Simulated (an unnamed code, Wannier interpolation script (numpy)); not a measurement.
# PtRh: cost and accuracy of the Hall conductivities, part 2 of 2

Cheaper and tighter settings are run for PtRh. Which results move, and what do they cost?

unnamed code; PBEsol, plane waves, spinors with spin–orbit coupling; Wannier interpolation.

So far. Step 8 (Self-consistent run, the unnamed code): The run, held to time reversal, converged; its Fermi energy lies at 22.59 eV on this program's zero. Step 8 (Self-consistent run, the unnamed code): Against the run before, the free energy moves by 4.4 meV an atom.

## 9. Overlaps and projections

Level of this step: PBEsol plane-wave DFT on spinors with spin-orbit coupling, PAW potentials; Wannier functions (unnamed code).

The Wannier step is made anew for this run.

Trial orbitals: Rh 5s, Rh 5p, Rh 4d, Pt 6s, Pt 6p and Pt 5d (36 spinor functions). The windows are counted from the Fermi energy of the run before: outer to 41.7 eV above it, frozen to 4.0 eV.

Input file input.yaml:

```yaml
crystal:
  lattice:
    - [1.370260657, 0.7911203592, 4.4762400203]
    - [-1.370260657, 0.7911203592, 4.4762400203]
    - [0.0, -1.5822407183, 4.4762400203]
  atoms:
    - { symbol: Rh, position: [0.5, 0.5, 0.5] }
    - { symbol: Pt, position: [0.0, 0.0, 0.0] }
kpoints:
  mp_grid: { grid: [11, 11, 11] }
scf:
  occupations: { method: fermi_dirac, width: 0.05 }
  n_extra_bands: 19
  max_iter: 120
hamiltonian:
  xc: pbesol
magnetization:
  noncollinear: true
  spin_orbit: true
checkpoint:
  read: ck
output:
  wannier:
    kmesh: [7, 7, 7]
    projections:
      - { species: Rh, l: s, shell: 5 }
      - { species: Rh, l: p, shell: 5 }
      - { species: Rh, l: d, shell: 4 }
      - { species: Pt, l: s, shell: 6 }
      - { species: Pt, l: p, shell: 6 }
      - { species: Pt, l: d, shell: 5 }
    seedname: w
    disentanglement:
      window: [12.85, 64.32]
      frozen_window: [12.85, 26.59]
      conv_tol: 1.0e-07
      mix: 1.0
    minimise: true
    conv_tol: 1.0e-05
    max_iter: 1500
    write_tb: true
```

Launch:

```
dft run input.yaml --threads 4 --pin off --max-ram 9216MiB --backend cpu --events-out ev --progress --plain --runs-dir out
```

Numbers of over 12 decimals in the logs are rounded to 6 here.

Log:

```text
[...]
Crystal: 2 atoms, lattice volume = 29.115 Å³
Basis set: ecut = 420 eV, 555 PW (Γ), FFT grids on a1−a3, a2−a3, a3
Bands: 54, of which v1, the nominal top of the filled ones, is band 35 counted from 1 (34 counted from 0)
Symmetry: 12 space group operations + 12 with time reversal
[...]
k-points: 146 of 1331
[...]
WARN: <dir> 422 periodic images of 422 elements of H(R) lie 4.88e-4 to 1.95e-3 Å beyond their element's nearest image, near the 9.77e-4 Å window within which an element is shared among its images; whether they share it moves the interpolated H(k) by 1.1e-2 eV (Frobenius norm, root mean square over the Brillouin zone); at the model's own mesh points H(k) does not change
[key lines of the parts left out:]
SCF converged after 3 iterations
Magnetization: |M| = 0.0000 μB,  M = (+0.0000, +0.0000, +0.0000) μB
Free energy (F): -18758.324529 eV
Fermi energy:    22.589295 eV
```

Wall time 62 s (4 threads of Intel Xeon Platinum 8488C (Sapphire Rapids), shared host); peak memory 2.2 GiB; 3.1 min of CPU time.

Numbers from this step:

```
gauge-invariant spread                         : 29.42 Å²
total spread                                   : 36.83 Å²
line searches of the spread                    : 44
subspace iterations                            : 180
mean miss of frozen states between mesh points : 0.002048 eV
```

## 10. Sums over the zone

The script again builds its own model from the overlaps and sums it.

Input file berry.in:

```
seed = w
model = projections
fermi_energy = 22.58930
temperature = 300
threads = 4
electrons = 19
meshes = 14 14 14  35 35 35  56 56 56
reduce_mesh = true
outer_window = 12.85 63.60
frozen_window = 12.85 26.59
subspace_iterations = 15
spread_steps = 150
start = atomic
l_leaves_out = 2 5  # p shells of the metals
broadening = 0.1
bands_file = bands.tsv
path = 0 0 0  0.5 0.5 0.5  0.81250919 0.18749081 0.5  0.5 -0.18749081 0.18749081  0.5 0 0  0 0 0
check_window = 1.5
```

Launch:

```
python berry.py berry.in
```

Log:

```text
Wannier interpolation of Berry-phase quantities

 bands 88, functions 36, k-points 343 (7 7 7), neighbours 8
 states in the outer window: 64 to 70; frozen: 20 to 24
 subspace: Omega_I = 30.1394 A^2 after 15 iterations; least singular value of the projections 4.71e-02; spread descent 72 steps; share on the trial orbitals 0.9928
 total spread 48.7164 A^2
   n      centre (A)                     spread (A^2)
   1    0.0000    0.0000    6.7144     1.7508
   2    0.0000    0.0000    6.7144     1.7508
   3    0.0000    0.0000    6.7144     2.2889
   4    0.0000    0.0000    6.7144     2.2889
   5    0.0000    0.0000    6.7144     2.2534
   6    0.0000    0.0000    6.7144     2.2534
[...]
sums are averaged over 24 operations of the point group (12 with time reversal)
 Fermi level of the model for 19 electrons at 300 K: 22.5811 eV (-8 meV from the typed one)

 bands on the path within 1.5 eV of the Fermi level: miss against the run's own, r.m.s. 2.1 meV, largest 17 meV (936 levels)
 model ready after 68 s

 anomalous Hall conductivity at the Fermi level (S/cm)
   mesh            T = 0: yz          zx          xy    |  T: yz          zx          xy       seconds   points summed
   14   14   14          0.0         0.0         0.0  |         0.0         0.0         0.0       2.4      2744
   35   35   35          0.0         0.0         0.0  |         0.0         0.0         0.0       6.2      6517
   56   56   56          0.0         0.0         0.0  |         0.0         0.0         0.0      20.6     22295
 mesh 14 14 14: spin Hall z:xy x:yz y:zx    1141.7    1930.6    1772.9; orbital    2618.1    2834.4    3229.5; Nernst   0.000   0.000   0.000
 mesh 35 35 35: spin Hall z:xy x:yz y:zx    1333.2    1898.6    1868.5; orbital    2849.6    2964.1    3293.0; Nernst   0.000   0.000   0.000
 mesh 56 56 56: spin Hall z:xy x:yz y:zx    1321.6    1890.6    1887.3; orbital    2845.6    3030.4    3296.5; Nernst   0.000   0.000   0.000
 largest part removed by the averaging on the shifted mesh 14 14 14 (noise of model and mesh): ahc 0, shc 90, ohc 237

 at the Fermi level, T = 300 K: states below 19.004, density of states 3.114 /eV a cell
[...]
plasma energies xx yy zz (eV):    7.327    7.327    7.394
[...]
spin Hall conductivity ((hbar/e) S/cm); rows current, columns field
   x       -12.6        0.0        0.0
             0.0       12.6     1890.6
             0.0    -1887.3        0.0
   y         0.0       12.6    -1890.6
            12.6        0.0        0.0
          1887.3        0.0        0.0
   z         0.0     1321.6        0.0
         -1321.6        0.0        0.0
             0.0        0.0        0.0
 orbital (atom-centred) Hall conductivity ((hbar/e) S/cm); rows current, columns field
   x       270.8        0.0        0.0
             0.0     -270.8     3030.4
             0.0    -3296.5        0.0
   y         0.0     -270.8    -3030.4
          -270.8        0.0        0.0
          3296.5        0.0        0.0
   z         0.0     2845.6        0.0
         -2845.6        0.0        0.0
             0.0        0.0        0.0
[...]
done after 97 s
```

It took 97 s on 4 threads; peak memory 1.6 GiB; 3.1 min of CPU time.

The model follows the run's bands within 1.5 eV of the Fermi energy to 2.1 meV r.m.s. and 17 meV at worst, inside the 50 and 400 meV that were set as limits.

On the meshes from coarse to fine the spin Hall component z:xy at 300 K reads 1142, 1333 and 1322 (hbar/e) S/cm. The last step changes it by under 1 %.

## 11. The runs together

```csv
run,spin Hall conductivity ((hbar/e) S/cm),"miss along the path near the Fermi energy, r.m.s. (eV)",core-minutes
"420 eV, SCF 7×7×7, Wannier 5×5×5",1372,0.0107,4.1
"420 eV, SCF 9×9×9, Wannier 6×6×6",1284,0.00253,6.4
"420 eV, SCF 11×11×11, Wannier 7×7×7",1322,0.00211,11
```

The runs together, line z:xy. Table of spin Hall conductivity, z:xy by shift of the Fermi energy, zero at the neutral filling; values in (hbar/e) S/cm:

```csv
shift of the Fermi energy (eV),"420 eV, SCF 7×7×7, Wannier 5×5×5","420 eV, SCF 9×9×9, Wannier 6×6×6","420 eV, SCF 11×11×11, Wannier 7×7×7"
-1.50,119,169,170
-1.40,55.2,95.9,82.9
-1.30,20.5,58.3,47.6
-1.20,236,257,254
-1.10,253,271,256
-1.00,352,343,352
-0.90,501,496,494
-0.80,662,672,659
-0.65,916,912,908
-0.55,1096,1097,1088
-0.45,1208,1200,1197
-0.35,1239,1220,1252
-0.25,1207,1138,1245
-0.15,1152,1099,1132
-0.05,1262,1182,1214
0.00,1372,1284,1322
0.05,1471,1403,1437
0.15,1735,1623,1676
0.25,2016,1865,1899
0.35,2045,1956,1915
0.45,1806,1794,1725
0.55,1374,1422,1363
0.65,1050,1096,1046
0.80,744,742,741
0.90,640,631,632
1.00,584,573,583
1.10,541,524,534
1.20,496,482,491
1.30,450,444,452
1.40,415,405,414
1.50,384,373,381
```

## 12. What came out

```json
{
 "spin Hall conductivity z:xy, 420 eV, SCF 7×7×7, Wannier 5×5×5": "1372 (hbar/e) S/cm",
 "spin Hall conductivity z:xy, 420 eV, SCF 9×9×9, Wannier 6×6×6": "1284 (hbar/e) S/cm",
 "spin Hall conductivity z:xy, 420 eV, SCF 11×11×11, Wannier 7×7×7": "1322 (hbar/e) S/cm"
}
```

What this shows: From the first to the last of the runs compared the spin Hall conductivity goes from 1372 to 1322 (hbar/e) S/cm, at 2.7 times the cost; the last two runs agree within 3 %. The key l_leaves_out is set in some of the runs alone, so the orbital Hall values in their logs rest on different operators. Some of the Wannier steps also ran the program's own minimisation, which adds to their cost and isn't used in the sums. Only the intrinsic part is computed; wherever there are carriers, scattering adds side-jump and skew parts of either sign. The cell comes from a database of computed structures and need not be a phase that has been made.

[Logs and program files are shortened in this print: banners, set-up blocks, solver, clock and traceback lines can be left out without a mark of their own.]

[Logs are printed without paths, hosts, clocks, repeated set-up lines and the standing remarks that a program may print on its own settings, such as how far it seeks lower states.]

[Hosts, paths, dates, database ids (printed as entryN), source tags and the programs' standing remarks are cut or masked in the printed files.]

[Where a cell is said to come from a database of computed structures, the database is the Materials Project.]

[Lattice constants of own cells that a recipe calls measured were typed without a cited source.]
